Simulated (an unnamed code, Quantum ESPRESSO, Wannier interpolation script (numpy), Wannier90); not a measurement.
# Do two codes agree on the Hall response of ZrH?, part 2 of 2

The same cell of ZrH goes through two programs. Which numbers are robust?

unnamed code, and Quantum ESPRESSO with Wannier90; PBE, plane waves, spinors with spin–orbit coupling; Wannier interpolation.

So far. Step 4 (Sums over the zone): On the meshes from coarse to fine the spin Hall component z:xy at 300 K reads -69, -68 and -67 (hbar/e) S/cm. The last step changes it by about 2 %, so at the Fermi energy the sum has settled for this model. Step 5 (The state with spin–orbit coupling, Quantum ESPRESSO): The run, held to time reversal, converged; its Fermi energy lies at 12.17 eV on this program's zero.

**9. Berry-phase sums**

Level of this step: Wannier interpolation of PBE plane-wave DFT on spinors with spin-orbit coupling, PseudoDojo norm-conserving fully relativistic potentials; rigid bands, intrinsic parts (Wannier interpolation script (numpy)).

The same sums are made on Wannier90's model.

A script takes Wannier90's subspace and gauge as they are, with no iterations of its own, and reads the exact spin matrices. Pairs of states closer than 0.02 eV are damped in the spin and orbital sums (the key broadening serves the optics alone). Meshes are rounded to multiples of the Wannier mesh, and the results are averaged over the point group, which imposes its zeros and equalities. The key l_leaves_out drops the listed p shells from the orbital operator. 

Contents of berry.in:

```
seed = w
model = wannier90
reduce_mesh = true
fermi_energy = 12.16952
temperature = 300
threads = 4
electrons = 5
meshes = 36 36 36  78 78 78  120 120 120
outer_window = 4.13 43.36
frozen_window = 4.13 15.17
l_leaves_out = 2  # p shells of the metals
broadening = 0.1
plane = -0.5 -0.0 -0.5  1 0 0  0 0 1
plane_points = 61
node_window = 0.2
node_mesh = 14
```

The run is started by

```sh
> python berry.py berry.in
```

The program printed:

```text
Wannier interpolation of Berry-phase quantities

 bands 42, functions 20, k-points 216 (6 6 6), neighbours 10
 states in the outer window: 36 to 40; frozen: 6 to 12
 subspace: Omega_I = 22.2164 A^2 [...]; least singular value of the projections 5.71e-02; [...]; share on the trial orbitals 0.9691
 total spread 26.8863 A^2
   n      centre (A)                     spread (A^2)
   1    0.0259    0.0084    0.9231     1.4850
   2    0.0284    0.0078    0.9232     1.4843
   3   -0.0080   -0.0282   -0.9233     1.4839
   4   -0.0083   -0.0243   -0.9233     1.4847
   5   -0.6616   -0.6533    0.0227     1.5136
   6   -0.6620   -0.6532    0.0227     1.5136
[...]
sums are averaged over 16 operations of the point group (8 with time reversal)
 Fermi level of the model for 5 electrons at 300 K: 12.1502 eV (-19 meV from the typed one)
 model ready after 6 s

 anomalous Hall conductivity at the Fermi level (S/cm)
   mesh            T = 0: yz          zx          xy    |  T: yz          zx          xy       seconds   points summed
   36   36   36          0.0         0.0         0.0  |         0.0         0.0         0.0       8.6     46656
   78   78   78          0.0         0.0         0.0  |         0.0         0.0         0.0       7.7     42336
  120  120  120          0.0         0.0         0.0  |         0.0         0.0         0.0      25.6    138456
 mesh 36 36 36: spin Hall z:xy x:yz y:zx     -55.9    -118.9    -116.1; orbital    3122.6    2332.0    2995.1; Nernst   0.000   0.000   0.000
 mesh 78 78 78: spin Hall z:xy x:yz y:zx     -56.3    -119.4    -115.6; orbital    3122.8    2331.9    2994.9; Nernst   0.000   0.000   0.000
 mesh 120 120 120: spin Hall z:xy x:yz y:zx     -56.2    -119.5    -115.6; orbital    3122.7    2331.9    2995.0; Nernst   0.000   0.000   0.000
 largest part removed by the averaging on the shifted mesh 36 36 36 (noise of model and mesh): ahc 0, shc 1, ohc 2

 at the Fermi level, T = 300 K: states below 5.000, density of states 1.446 /eV a cell
[...]
plasma energies xx yy zz (eV):    4.011    4.011    5.334
[...]
spin Hall conductivity ((hbar/e) S/cm); rows current, columns field
   x         0.0        0.0        0.0
             0.0        0.0     -119.5
             0.0      115.6        0.0
   y         0.0        0.0      119.5
             0.0        0.0        0.0
          -115.6        0.0        0.0
   z         0.0      -56.2        0.0
            56.2        0.0        0.0
             0.0        0.0        0.0
 orbital (atom-centred) Hall conductivity ((hbar/e) S/cm); rows current, columns field
   x         0.0        0.0        0.0
             0.0        0.0     2331.9
             0.0    -2995.0        0.0
   y         0.0        0.0    -2331.9
             0.0        0.0        0.0
          2995.0        0.0        0.0
   z         0.0     3122.7        0.0
         -3122.7        0.0        0.0
             0.0        0.0        0.0
 Berry curvature dipole D_ab:   0.0000  -0.0328   0.0000  -0.0328   0.0000   0.0000   0.0000   0.0000   0.0000

[...]
curvature map on 61 x 61 points: largest |Omega| x y z (A^2)       11.4       15.2        6.5

 touching points of neighbouring bands within 0.2 eV: 5 found (1 s; the search isn't exhaustive)
    k (fractional)              lower band  E-EF (eV)  Chern number
   0.0000   0.0000   0.0000        3       0.192 line or unresolved
   0.3333   0.3333  -0.3333        5      -0.068 line or unresolved
  -0.3333  -0.3333   0.3333        5      -0.068 line or unresolved
  -0.5000  -0.5000   0.5000        5       0.016 line or unresolved
  -0.4793  -0.4793   0.4791        5       0.010 line or unresolved

 done after 52 s
```

Wall time 52 s (4 threads of Arm Neoverse V2, shared host); peak memory 0.34 GiB.

The model follows the run's bands within 1.5 eV of the Fermi energy to 5.5 meV r.m.s. and 28 meV at worst, inside the 50 and 400 meV that were set as limits.

On the meshes from coarse to fine the spin Hall component z:xy at 300 K reads -56, -56 and -56 (hbar/e) S/cm. The last step changes it by under 1 %, so at the Fermi energy the sum has settled for this model.

**10. The two chains compared**

Potentials: PAW in the unnamed code, norm-conserving in Quantum ESPRESSO. Cutoffs 420 and 829.9 eV, self-consistent meshes 9×9×9 and 9×9×9, smearing 0.05 and 0.05 eV.

```tsv
quantity	unnamed code	Quantum ESPRESSO
spin Hall conductivity ((hbar/e) S/cm)	-67	-56
miss along the path near the Fermi energy, r.m.s. (eV)	0.009179	0.0055
```

The runs together, line z:xy. Spin Hall conductivity, z:xy against shift of the Fermi energy, zero at the neutral filling; values in (hbar/e) S/cm:

```tsv
shift of the Fermi energy (eV)	unnamed code	Quantum ESPRESSO
-1.50	58.8	74.1
-1.40	63.2	83.5
-1.30	58.2	88.3
-1.20	55.2	89.5
-1.10	46.4	85.8
-1.00	30.4	85.3
-0.90	48.3	118
-0.80	108	104
-0.65	-8.8	-33.7
-0.55	-70.8	-88.6
-0.45	-110	-128
-0.35	-125	-141
-0.25	-126	-126
-0.15	-109	-95.1
-0.05	-77.2	-64.3
0.00	-67.2	-56.2
0.05	-63.7	-54.4
0.15	-68.6	-59.9
0.25	-79.7	-74.8
0.35	-120	-124
0.45	-245	-252
0.55	-431	-422
0.65	-508	-499
0.80	-585	-601
0.90	-584	-604
1.00	-514	-523
1.10	-462	-451
1.20	-414	-389
1.30	-389	-365
1.40	-241	-239
1.50	-78.9	-78.3
```

**11. A check by hand**

The volume an atom is 13.54 Å³, and its cube root, d = 2.38 Å, serves as a length scale. One conductance quantum over that length gives (e²/h)/d = 3.874×10⁻⁵ S / 2.38×10⁻⁸ cm = 1628 S/cm. The computed -56 (ħ/e) × S/cm is -0.03 of that. For a sample with a resistivity of 50 μΩ cm (σ = 2×10⁴ S/cm, a value assumed for the example) the spin Hall angle, θ = (2e/ħ) σ_s/σ, would be 2 × -56/20000 = -0.56 %; authors who leave out the factor 2 quote half of that.

**12. What came out**

| Quantity | Value |
| --- | --- |
| spin Hall conductivity, the unnamed code | -67 (hbar/e) S/cm |
| spin Hall conductivity, Quantum ESPRESSO | -56 (hbar/e) S/cm |

**Reading.** The spin Hall conductivities, -67 and -56, differ by 16 % of the larger, more than the last mesh step of either sum. The cause can lie in the models or in the self-consistent states themselves; these runs don't tell which. Over the scan the two curves (z:xy) lie furthest apart at a shift of -0.90 eV (48.3 against 118), which is 11 % of the larger curve's peak. Both models are summed by one script on like meshes, so this tests the states and the Wannier functions, not the sum. The spin operators differ too: projected for the unnamed code, exact for Quantum ESPRESSO. postw90, at 0 K, on coarse meshes and at the typed Fermi energy, gives a spin Hall component z:xy of -52.8 on 30×30×30; sums at 0 K on such meshes scatter, so these are rough checks. The orbital Hall values in the logs, 2946 and 3123, use the same shells but different trial orbitals. Only the intrinsic part is computed; wherever there are carriers, scattering adds side-jump and skew parts of either sign. The cell comes from a database of computed structures and need not be a phase that has been made.

[Logs and program files are shortened in this print: banners, set-up blocks, solver, clock and traceback lines can be left out without a mark of their own.]

[Logs are printed without paths, hosts, clocks, repeated set-up lines and the standing remarks that a program may print on its own settings, such as how far it seeks lower states.]

[Hosts, paths, dates, database ids (printed as entryN), source tags and the programs' standing remarks are cut or masked in the printed files.]

[Where a cell is said to come from a database of computed structures, the database is the Materials Project.]

[Lattice constants of own cells that a recipe calls measured were typed without a cited source.]

[This study's Quantum ESPRESSO runs used version 7.5.]
